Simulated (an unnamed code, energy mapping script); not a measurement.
# Spin model of TlCrO2 from collinear orders, part 2 of 3

Aim: the exchange couplings of TlCrO2 from the energies of a few collinear orders, and the ordering temperature that they give.

PBE with U = 0.7 eV on Cr d, ortho-atomic projectors; plane waves, U on orthogonalised atomic orbitals unless named otherwise, collinear spin, no spin–orbit coupling.

So far. Step 4 (Order 1: parallel, cell A of 8 atoms): The run ends ferromagnetic.

## 5. Compensated +− start in cell A (8 atoms)

This order reverses 4 of the 6 neighbours at 3.07 Å, 4 of the 6 neighbours at 5.31 Å and 2 of the 2 neighbours at 6.39 Å, counted for an average magnetic atom.

File input.yaml:

```yaml
crystal:
  lattice:
    - [-3.067179201, 2.45e-07, 0.0]
    - [4.25e-07, 5.312510211, 0.0]
    - [1.533589388, -2.656255228, -6.394272888]
  atoms:
    - { symbol: Cr, position: [0.75, 0.75, 0.5], spin: 3.0 }
    - { symbol: Cr, position: [0.25, 0.25, 0.5], spin: -3.0 }
    - { symbol: Tl, position: [0.0, 0.0, 0.0] }
    - { symbol: Tl, position: [0.5, 0.5, 0.0] }
    - { symbol: O, position: [0.172904764, 0.839571431, 0.345809529] }
    - { symbol: O, position: [0.672904764, 0.339571431, 0.345809529] }
    - { symbol: O, position: [0.827095236, 0.160428569, 0.654190471] }
    - { symbol: O, position: [0.327095236, 0.660428569, 0.654190471] }
magnetization:
  spin_polarized: true
kpoints:
  mp_grid: { grid: [11, 7, 11] }
hamiltonian:
  xc: pbe
  hubbard:
    sites:
      - { species: Cr, l: d, u_eff: 0.7 }
      - { site: 0, l: d, u_eff: 0.7, starting_ns: [{ spin: up, occupation_matrix: cr1_major }, { spin: down, occupation_matrix: cr1_minor }] }
      - { site: 1, l: d, u_eff: 0.7, starting_ns: [{ spin: up, occupation_matrix: cr1_minor }, { spin: down, occupation_matrix: cr1_major }] }
    projectors: ortho-atomic
    occupation_matrices:
      cr1_major:
        matrix:
          - [0.925, 0.0, 0.0, 0.0, 0.0]
          - [0.0, 0.616, 0.0, 0.0, 0.296]
          - [0.0, 0.0, 0.616, 0.296, 0.0]
          - [0.0, 0.0, 0.296, 0.719, 0.0]
          - [0.0, 0.296, 0.0, 0.0, 0.719]
      cr1_minor:
        matrix:
          - [0.098, 0.0, 0.0, 0.0, 0.0]
          - [0.0, 0.184, 0.0, 0.0, -0.077]
          - [0.0, 0.0, 0.184, -0.077, 0.0]
          - [0.0, 0.0, -0.077, 0.17, 0.0]
          - [0.0, -0.077, 0.0, 0.0, 0.17]
scf:
  occupations: { method: fermi_dirac, width: 0.05 }
output:
  eigenvalues: true
  write_density: true
  write_potential: true
  elf: true
  volumetric_format: npy
```

Run with:

```
> dft run input.yaml --threads 4 --pin off --max-ram 8192MiB --backend cpu --events-out ev --progress --plain --runs-dir out
```

Numbers of over 12 decimals in the logs are rounded to 6 here.

What it wrote:

```text
[...]
Crystal: 8 atoms, lattice volume = 104.191 Å³
Basis set: ecut = 420 eV, 2041 PW (Γ)
Bands: 51, of which v1, the nominal top of the filled ones, is band 39 counted from 1 (38 counted from 0)
Symmetry: 4 space group operations
[...]
k-points: 234 of 847
[...]
Starting moments: Σ|m| = 6 μB on 2 of 8 sites
Starting magnetic order: antiferromagnet; a translation exchanges its spin sublattices: spin-degenerate at every k-point
[...]
SCF iter   1: F=—  HF=-31920.623902 eV  |F-HF|=—  |Δ(HF+E_count)|=         —  Δρ=1.17e-1 (↑1.17e-1 ↓1.17e-1)  dr2=8.91e1  dr2_m=5.53e0  M=0.000 μB ∫|m|=3.431 μB  β_m=0.30  ethr=3.10e-3  ⟨swp⟩=5.9  Hψ=43182  notcnv=0  defer=25
[...]
SCF iter  15: F=-31913.329633 eV  HF=-31913.329633 eV  |F-HF|=6.49e-9  |Δ(HF+E_count)|=   1.87e-9  Δρ=1.35e-6 (↑1.35e-6 ↓1.35e-6)  dr2=7.92e-9  dr2_m=4.69e-10  M=0.000 μB ∫|m|=5.913 μB  ethr=1.04e-10  ⟨swp⟩=1.0  Hψ=27776  notcnv=0
SCF 1 converged in 15 iterations: F = -31913.329633 eV  dr2 = 7.92e-9
[...]
SCF converged after 15 iterations
[...]
Magnetization: 0.0000 μB (39.0000 up, 39.0000 down)
Absolute magnetization: 5.9287 μB (∫|ρ↑−ρ↓|, with the PAW one-centre terms)
[...]
Per-site moments (μB) at R_I (Å): [(2.333931, 0.836056), (-2.333931, 0.836056), (-3.935198375930303e-17, 1.168567), (3.9653591801390577e-17, 1.168567), (-0.00551178, 0.836056), (0.00551178, 0.836056), (0.00551178, 0.836056), (-0.00551178, 0.836056)]
Free energy (F): -31913.329633 eV
[...]
Internal energy: -31913.312203 eV  (E = F + TS)
E sigma→0 (E₀):  -31913.320918 eV
Entropy (-TS):   -0.017430 eV (-2.179 meV/atom)
Fermi energy:    11.976922 eV
[...]
--- Specified on-site occupations, and those of the state reported ---
  electrons in the specified blocks: 8.8020 specified, 8.8114 found
[...]
--- Band table (eV; the first three rows and the last of 468) ---
  k-point 0 ↑: bands = [... 35 lower, 10.0710, 10.5269, 11.1216, 11.5014, 11.8015, 14.3471, 14.3795, 14.6330, ... 8 higher]
  k-point 1 ↑: bands = [... 35 lower, 10.0744, 10.6528, 11.1211, 11.5095, 11.8042, 14.3589, 14.3809, 14.6313, ... 8 higher]
  k-point 2 ↑: bands = [... 35 lower, 10.0824, 10.8693, 11.1196, 11.5353, 11.8135, 14.3846, 14.3906, 14.6258, ... 8 higher]
  k-point 233 ↓: bands = [... 35 lower, 10.1632, 11.1535, 11.4005, 11.5237, 12.0210, 12.3244, 14.0207, 14.4886, ... 8 higher]
Occupation matrices written to <dir>
```

Wall time 40 s (4 threads of Arm Neoverse V1, shared host); peak memory 1.9 GiB; 2.6 min of CPU time.

Spin moment in the sphere by atom:

```
atom  spin moment in the sphere (μB)
 Cr1                            2.33
 Cr2                           -2.33
 Tl3                            0.00
 Tl4                            0.00
  O5                           -0.01
  O6                            0.01
  O7                            0.01
  O8                           -0.01
```

The run ends antiferromagnetic, 5.26 meV a magnetic atom above the parallel order of its cell (energies taken at zero occupation width, not the printed F).

Spin density in the ab plane at fractional z = 0.000, with atoms of Tl within 0.2 Å of it.

Ten even steps from '0' (-8.17 × 1e-4 e/Å³) to '9' (8.17 × 1e-4 e/Å³):
```
5333444444444334
4433323333323334
4333222333223333
2222112122112122
1001111222111111
1100011112111120
0111000100211121
1111000010111002
2211111112122112
2222123333322222
3322333444333223
3333333454333333
4544444444444454
5545555555555554
6666666545666666
6677666555666776
7777776666678777
7788778788888887
8799888989999888
9878887998999888
8978888788889998
8888888777888899
7778788778788777
5666677666777666
5566676666676665
4566555555555666
5555554554544444
```
Columns run along a (3.1 Å), rows up along b (5.3 Å). Atoms in or near the plane, at fractional coordinates: Tl at (0.00, 0.00), Tl at (0.50, 0.50).

ELF in the ab plane at fractional z = 0.000, with atoms of Tl within 0.2 Å of it. It is the smooth field of the valence electrons, not physical close to the nuclei.

Ten even steps from '_' (0.00) to '@' (0.42):
```
____..++@@@@##++==++##@@@@++..__
__..--##@@%%##++==++##%%@@##--..
==++##@@@@%%**======**%%@@@@##++
@@@@@@@@%%**++==--==++**%%@@@@@@
@@@@%%##**++==------==++**##%%@@
####**++++==============++++**##
++++++====++++******++++====++++
========++**##%%%%%%##**++======
--==++**##%%@@@@@@@@@@%%##**++==
--==**##%%@@@@%%##%%@@@@%%##**==
==++**%%@@%%++--::--++%%@@%%**++
==++##@@@@**::______::**@@@@##++
==++##@@@@==____..____==@@@@##++
==++##@@@@==____..____==@@@@##++
==++##@@@@**::______::**@@@@##++
==++**%%@@%%++--::--++%%@@%%**++
--==**##%%@@@@%%##%%@@@@%%##**==
--==++**##%%@@@@@@@@@@%%##**++==
========++**##%%%%%%##**++======
++++++====++++******++++====++++
####**++++==============++++**##
@@@@%%##**++==------==++**##%%@@
@@@@@@@@%%**++==--==++**%%@@@@@@
==++##@@@@%%**======**%%@@@@##++
__..--##@@%%##++==++##%%@@##--..
____..++@@@@##++==++##@@@@++..__
::____==@@@@##++==++##@@@@==____
```
Columns run along a (3.1 Å), rows up along b (5.3 Å). Atoms in or near the plane, at fractional coordinates: Tl at (0.00, 0.00), Tl at (0.50, 0.50).

## 6. Parallel start in cell B (12 atoms)

The parallel order again, as the reference for this cell.

File input.yaml:

```yaml
crystal:
  lattice:
    - [-3.067179201, 2.45e-07, 0.0]
    - [0.0, 0.0, -6.394272888]
    - [1.533588963, -7.968765439, 0.0]
  atoms:
    - { symbol: Cr, position: [0.333333333, 0.5, 0.666666667], spin: 3.0 }
    - { symbol: Cr, position: [0.666666667, 0.5, 0.333333333], spin: 3.0 }
    - { symbol: Cr, position: [0.0, 0.5, 0.0], spin: 3.0 }
    - { symbol: Tl, position: [0.333333333, 0.0, 0.666666667] }
    - { symbol: Tl, position: [0.666666667, 0.0, 0.333333333] }
    - { symbol: Tl, position: [0.0, 0.0, 0.0] }
    - { symbol: O, position: [0.777777777, 0.345809529, 0.555555556] }
    - { symbol: O, position: [0.111111111, 0.345809529, 0.222222222] }
    - { symbol: O, position: [0.444444444, 0.345809529, 0.888888889] }
    - { symbol: O, position: [0.222222223, 0.654190471, 0.444444444] }
    - { symbol: O, position: [0.555555556, 0.654190471, 0.111111111] }
    - { symbol: O, position: [0.888888889, 0.654190471, 0.777777778] }
magnetization:
  spin_polarized: true
kpoints:
  mp_grid: { grid: [10, 5, 10] }
hamiltonian:
  xc: pbe
  hubbard:
    sites:
      - { species: Cr, l: d, u_eff: 0.7 }
      - { site: 0, l: d, u_eff: 0.7, starting_ns: [{ spin: up, occupation_matrix: cr1_major }, { spin: down, occupation_matrix: cr1_minor }] }
      - { site: 1, l: d, u_eff: 0.7, starting_ns: [{ spin: up, occupation_matrix: cr1_major }, { spin: down, occupation_matrix: cr1_minor }] }
      - { site: 2, l: d, u_eff: 0.7, starting_ns: [{ spin: up, occupation_matrix: cr1_major }, { spin: down, occupation_matrix: cr1_minor }] }
    projectors: ortho-atomic
    occupation_matrices:
      cr1_major:
        matrix:
          - [0.925, 0.0, 0.0, 0.0, 0.0]
          - [0.0, 0.616, 0.0, 0.0, 0.296]
          - [0.0, 0.0, 0.616, 0.296, 0.0]
          - [0.0, 0.0, 0.296, 0.719, 0.0]
          - [0.0, 0.296, 0.0, 0.0, 0.719]
      cr1_minor:
        matrix:
          - [0.098, 0.0, 0.0, 0.0, 0.0]
          - [0.0, 0.184, 0.0, 0.0, -0.077]
          - [0.0, 0.0, 0.184, -0.077, 0.0]
          - [0.0, 0.0, -0.077, 0.17, 0.0]
          - [0.0, -0.077, 0.0, 0.0, 0.17]
scf:
  occupations: { method: fermi_dirac, width: 0.05 }
output:
  eigenvalues: true
```

What it wrote:

```text
[...]
Crystal: 12 atoms, lattice volume = 156.286 Å³
Basis set: ecut = 420 eV, 3071 PW (Γ)
Bands: 76, of which v1, the nominal top of the filled ones, is band 59 counted from 1 (58 counted from 0)
Symmetry: 12 space group operations
[...]
k-points: 141 of 500
[...]
Starting moments: Σ|m| = 9 μB on 3 of 12 sites
[...]
k-point 1 ↑: bands = [... 55 lower, 10.7884, 11.1548, 11.1654, 11.4212, 11.4725, 11.7093, 11.8709, 12.0885, ... 13 higher]
  k-point 2 ↑: bands = [... 55 lower, 10.9079, 11.1060, 11.1318, 11.3826, 11.4692, 11.6647, 11.9659, 12.1103, ... 13 higher]
  k-point 140 ↓: bands = [... 55 lower, 12.7451, 13.4619, 14.0378, 14.1772, 14.4189, 15.0935, 15.0980, 15.1271, ... 13 higher]
Occupation matrices written to <dir>
[key lines of the parts left out:]
SCF converged after 15 iterations
Magnetization: 8.5674 μB (62.7837 up, 54.2163 down)
Free energy (F): -47870.006537 eV
Fermi energy:    12.075857 eV
```

It took 1.8 min on 4 threads; peak memory 2.7 GiB.

The run ends ferromagnetic. For each magnetic atom its energy differs from the parallel run of the first cell by 2.40 meV, an error that one common reference would have brought in.

## 7. Run 4 (uncompensated ++−; cell B, 12 atoms)

This order reverses 2.67 of the 6 neighbours at 3.07 Å, 4 of the 6 neighbours at 5.31 Å and 0 of the 2 neighbours at 6.39 Å, counted for an average magnetic atom.

Changes to input.yaml since step 6:

```diff
@@ -8,3 +8,3 @@
     - { symbol: Cr, position: [0.666666667, 0.5, 0.333333333], spin: 3.0 }
-    - { symbol: Cr, position: [0.0, 0.5, 0.0], spin: 3.0 }
+    - { symbol: Cr, position: [0.0, 0.5, 0.0], spin: -3.0 }
     - { symbol: Tl, position: [0.333333333, 0.0, 0.666666667] }
@@ -29,3 +29,3 @@
       - { site: 1, l: d, u_eff: 0.7, starting_ns: [{ spin: up, occupation_matrix: cr1_major }, { spin: down, occupation_matrix: cr1_minor }] }
-      - { site: 2, l: d, u_eff: 0.7, starting_ns: [{ spin: up, occupation_matrix: cr1_major }, { spin: down, occupation_matrix: cr1_minor }] }
+      - { site: 2, l: d, u_eff: 0.7, starting_ns: [{ spin: up, occupation_matrix: cr1_minor }, { spin: down, occupation_matrix: cr1_major }] }
     projectors: ortho-atomic
```

What it wrote:

```text
[...]
Crystal: 12 atoms, lattice volume = 156.286 Å³
Basis set: ecut = 420 eV, 3071 PW (Γ)
Bands: 76, of which v1, the nominal top of the filled ones, is band 59 counted from 1 (58 counted from 0)
Symmetry: 4 space group operations
[...]
k-points: 141 of 500
[...]
Starting moments: Σ|m| = 9 μB on 3 of 12 sites
[...]
k-point 1 ↑: bands = [... 55 lower, 11.0516, 11.1843, 11.4590, 11.7450, 11.9542, 13.9376, 14.0962, 14.4447, ... 13 higher]
  k-point 2 ↑: bands = [... 55 lower, 11.1114, 11.1927, 11.4438, 11.6869, 12.0268, 13.3637, 13.9089, 14.4464, ... 13 higher]
  k-point 140 ↓: bands = [... 55 lower, 11.3359, 11.5011, 11.9941, 12.7875, 13.5414, 13.9775, 14.3159, 14.5146, ... 13 higher]
Occupation matrices written to <dir>
[key lines of the parts left out:]
SCF converged after 20 iterations
Magnetization: 2.8336 μB (59.9168 up, 57.0832 down)
Free energy (F): -47870.005282 eV
Fermi energy:    12.007528 eV
```

Run time: 2.1 min. Hardware: 4 threads; peak memory 2.7 GiB; 8.1 min of CPU time.

The run ends ferrimagnetic, 1.02 meV a magnetic atom below the parallel order of its cell (energies taken at zero occupation width, not the printed F).

## 8. Parallel start in cell C (8 atoms)

The parallel order again, as the reference for this cell.

File input.yaml:

```yaml
crystal:
  lattice:
    - [3.067179201, -2.45e-07, 0.0]
    - [-1.533589388, 2.656255228, 0.0]
    - [0.0, 0.0, 12.788545776]
  atoms:
    - { symbol: Cr, position: [0.0, 0.0, 0.25], spin: 3.0 }
    - { symbol: Cr, position: [0.0, 0.0, 0.75], spin: 3.0 }
    - { symbol: Tl, position: [0.0, 0.0, 0.0] }
    - { symbol: Tl, position: [0.0, 0.0, 0.5] }
    - { symbol: O, position: [0.666666667, 0.333333333, 0.327095236] }
    - { symbol: O, position: [0.666666667, 0.333333333, 0.827095236] }
    - { symbol: O, position: [0.333333333, 0.666666667, 0.172904764] }
    - { symbol: O, position: [0.333333333, 0.666666667, 0.672904764] }
magnetization:
  spin_polarized: true
kpoints:
  mp_grid: { grid: [12, 12, 3] }
hamiltonian:
  xc: pbe
  hubbard:
    sites:
      - { species: Cr, l: d, u_eff: 0.7 }
      - { site: 0, l: d, u_eff: 0.7, starting_ns: [{ spin: up, occupation_matrix: cr1_major }, { spin: down, occupation_matrix: cr1_minor }] }
      - { site: 1, l: d, u_eff: 0.7, starting_ns: [{ spin: up, occupation_matrix: cr1_major }, { spin: down, occupation_matrix: cr1_minor }] }
    projectors: ortho-atomic
    occupation_matrices:
      cr1_major:
        matrix:
          - [0.925, 0.0, 0.0, 0.0, 0.0]
          - [0.0, 0.616, 0.0, 0.0, 0.296]
          - [0.0, 0.0, 0.616, 0.296, 0.0]
          - [0.0, 0.0, 0.296, 0.719, 0.0]
          - [0.0, 0.296, 0.0, 0.0, 0.719]
      cr1_minor:
        matrix:
          - [0.098, 0.0, 0.0, 0.0, 0.0]
          - [0.0, 0.184, 0.0, 0.0, -0.077]
          - [0.0, 0.0, 0.184, -0.077, 0.0]
          - [0.0, 0.0, -0.077, 0.17, 0.0]
          - [0.0, -0.077, 0.0, 0.0, 0.17]
scf:
  occupations: { method: fermi_dirac, width: 0.05 }
output:
  eigenvalues: true
```

What it wrote:

```text
[...]
Crystal: 8 atoms, lattice volume = 104.191 Å³
Basis set: ecut = 420 eV, 2047 PW (Γ)
Bands: 51, of which v1, the nominal top of the filled ones, is band 39 counted from 1 (38 counted from 0)
Symmetry: 24 space group operations
[...]
k-points: 50 of 432
[...]
Starting moments: Σ|m| = 6 μB on 2 of 8 sites
[...]
k-point 1 ↑: bands = [... 35 lower, 10.3507, 10.7206, 10.7206, 10.7258, 10.7258, 12.0058, 12.0555, 14.4517, ... 8 higher]
  k-point 2 ↑: bands = [... 35 lower, 10.6686, 10.9016, 10.9691, 10.9740, 11.0804, 11.9735, 12.1169, 14.3706, ... 8 higher]
  k-point 49 ↓: bands = [... 35 lower, 10.8027, 13.6724, 13.6724, 13.7067, 13.7067, 14.2536, 14.5483, 15.2424, ... 8 higher]
Occupation matrices written to <dir>
[key lines of the parts left out:]
SCF converged after 15 iterations
Magnetization: 5.6725 μB (41.8363 up, 36.1637 down)
Free energy (F): -31913.339560 eV
Fermi energy:    12.068345 eV
```

It took 13 s on 4 threads; peak memory 0.77 GiB; 51 s of CPU time.

The run ends ferromagnetic. For each magnetic atom its energy differs from the parallel run of the first cell by 1.14 meV, an error that one common reference would have brought in.

## 9. Run 6 (compensated +−; cell C, 8 atoms)

This order reverses 0 of the 6 neighbours at 3.07 Å, 0 of the 6 neighbours at 5.31 Å and 2 of the 2 neighbours at 6.39 Å, counted for an average magnetic atom.

Changes to input.yaml since step 8:

```diff
@@ -7,3 +7,3 @@
     - { symbol: Cr, position: [0.0, 0.0, 0.25], spin: 3.0 }
-    - { symbol: Cr, position: [0.0, 0.0, 0.75], spin: 3.0 }
+    - { symbol: Cr, position: [0.0, 0.0, 0.75], spin: -3.0 }
     - { symbol: Tl, position: [0.0, 0.0, 0.0] }
@@ -24,3 +24,3 @@
       - { site: 0, l: d, u_eff: 0.7, starting_ns: [{ spin: up, occupation_matrix: cr1_major }, { spin: down, occupation_matrix: cr1_minor }] }
-      - { site: 1, l: d, u_eff: 0.7, starting_ns: [{ spin: up, occupation_matrix: cr1_major }, { spin: down, occupation_matrix: cr1_minor }] }
+      - { site: 1, l: d, u_eff: 0.7, starting_ns: [{ spin: up, occupation_matrix: cr1_minor }, { spin: down, occupation_matrix: cr1_major }] }
     projectors: ortho-atomic
```

What it wrote:

```text
[...]
Crystal: 8 atoms, lattice volume = 104.191 Å³
Basis set: ecut = 420 eV, 2047 PW (Γ)
Bands: 51, of which v1, the nominal top of the filled ones, is band 39 counted from 1 (38 counted from 0)
Symmetry: 12 space group operations
[...]
k-points: 50 of 432
[...]
Starting moments: Σ|m| = 6 μB on 2 of 8 sites
[...]
k-point 1 ↑: bands = [... 35 lower, 10.3917, 10.7389, 10.7389, 12.0354, 14.3892, 14.3892, 14.4863, 15.0550, ... 8 higher]
  k-point 2 ↑: bands = [... 35 lower, 10.7248, 10.9860, 11.0250, 12.0538, 14.3374, 14.4967, 14.5002, 14.7512, ... 8 higher]
  k-point 49 ↓: bands = [... 35 lower, 10.7182, 11.1495, 11.7031, 11.7031, 13.4546, 13.4546, 13.7813, 13.7813, ... 8 higher]
Occupation matrices written to <dir>
[key lines of the parts left out:]
SCF converged after 15 iterations
Magnetization: 0.0000 μB (39.0000 up, 39.0000 down)
Free energy (F): -31913.337841 eV
Fermi energy:    12.081088 eV
```

It took 8.4 s on 4 threads; peak memory 0.76 GiB.

The run ends antiferromagnetic, 1.96 meV a magnetic atom above the parallel order of its cell (energies taken at zero occupation width, not the printed F).

## 10. Parallel start in cell D (8 atoms)

A new cell needs its own zero of energy.

This run holds the same structure in another cell (b 3.067 → 5.313 Å, c 12.789 → 6.394 Å, γ 120.0 → 90.0°).

File input.yaml:

```yaml
crystal:
  lattice:
    - [3.067179201, -2.45e-07, 0.0]
    - [4.25e-07, 5.312510211, 0.0]
    - [0.0, 0.0, 6.394272888]
  atoms:
    - { symbol: Cr, position: [0.0, 0.0, 0.5], spin: 3.0 }
    - { symbol: Cr, position: [0.5, 0.5, 0.5], spin: 3.0 }
    - { symbol: Tl, position: [0.0, 0.0, 0.0] }
    - { symbol: Tl, position: [0.5, 0.5, 0.0] }
    - { symbol: O, position: [0.500000001, 0.166666666, 0.654190471] }
    - { symbol: O, position: [0.0, 0.666666667, 0.654190471] }
    - { symbol: O, position: [0.0, 0.333333334, 0.345809529] }
    - { symbol: O, position: [0.5, 0.833333333, 0.345809529] }
magnetization:
  spin_polarized: true
kpoints:
  mp_grid: { grid: [10, 6, 5] }
hamiltonian:
  xc: pbe
  hubbard:
    sites:
      - { species: Cr, l: d, u_eff: 0.7 }
      - { site: 0, l: d, u_eff: 0.7, starting_ns: [{ spin: up, occupation_matrix: cr1_major }, { spin: down, occupation_matrix: cr1_minor }] }
      - { site: 1, l: d, u_eff: 0.7, starting_ns: [{ spin: up, occupation_matrix: cr1_major }, { spin: down, occupation_matrix: cr1_minor }] }
    projectors: ortho-atomic
    occupation_matrices:
      cr1_major:
        matrix:
          - [0.925, 0.0, 0.0, 0.0, 0.0]
          - [0.0, 0.616, 0.0, 0.0, 0.296]
          - [0.0, 0.0, 0.616, 0.296, 0.0]
          - [0.0, 0.0, 0.296, 0.719, 0.0]
          - [0.0, 0.296, 0.0, 0.0, 0.719]
      cr1_minor:
        matrix:
          - [0.098, 0.0, 0.0, 0.0, 0.0]
          - [0.0, 0.184, 0.0, 0.0, -0.077]
          - [0.0, 0.0, 0.184, -0.077, 0.0]
          - [0.0, 0.0, -0.077, 0.17, 0.0]
          - [0.0, -0.077, 0.0, 0.0, 0.17]
scf:
  occupations: { method: fermi_dirac, width: 0.05 }
output:
  eigenvalues: true
```

What it wrote:

```text
[...]
Crystal: 8 atoms, lattice volume = 104.191 Å³
Basis set: ecut = 420 eV, 2039 PW (Γ)
Bands: 51, of which v1, the nominal top of the filled ones, is band 39 counted from 1 (38 counted from 0)
Symmetry: 8 space group operations
[...]
k-points: 96 of 300
[...]
Starting moments: Σ|m| = 6 μB on 2 of 8 sites
[...]
k-point 1 ↑: bands = [... 35 lower, 10.0815, 10.7300, 10.7303, 10.9919, 11.3107, 11.4832, 11.9369, 12.0536, ... 8 higher]
  k-point 2 ↑: bands = [... 35 lower, 10.4557, 10.6543, 10.7241, 10.7245, 11.3105, 11.3682, 11.9565, 11.9856, ... 8 higher]
  k-point 95 ↓: bands = [... 35 lower, 9.9762, 11.3140, 11.3140, 14.0149, 14.0149, 15.0865, 15.0865, 15.1708, ... 8 higher]
Occupation matrices written to <dir>
[key lines of the parts left out:]
SCF converged after 15 iterations
Magnetization: 5.7093 μB (41.8546 up, 36.1454 down)
Free energy (F): -31913.343424 eV
Fermi energy:    12.073282 eV
```

The job ended after 28 s (4 threads; peak memory 1.1 GiB).

The run ends ferromagnetic. For each magnetic atom its energy differs from the parallel run of the first cell by -0.83 meV, an error that one common reference would have brought in.

(Continued in part 3 of 3.)

[Logs and program files are shortened in this print: banners, set-up blocks, solver, clock and traceback lines can be left out without a mark of their own.]

[Logs are printed without paths, hosts, clocks, repeated set-up lines and the standing remarks that a program may print on its own settings, such as how far it seeks lower states.]

[Hosts, paths, dates, database ids (printed as entryN), source tags and the programs' standing remarks are cut or masked in the printed files.]

[Where a cell is said to come from a database of computed structures, the database is the Materials Project.]
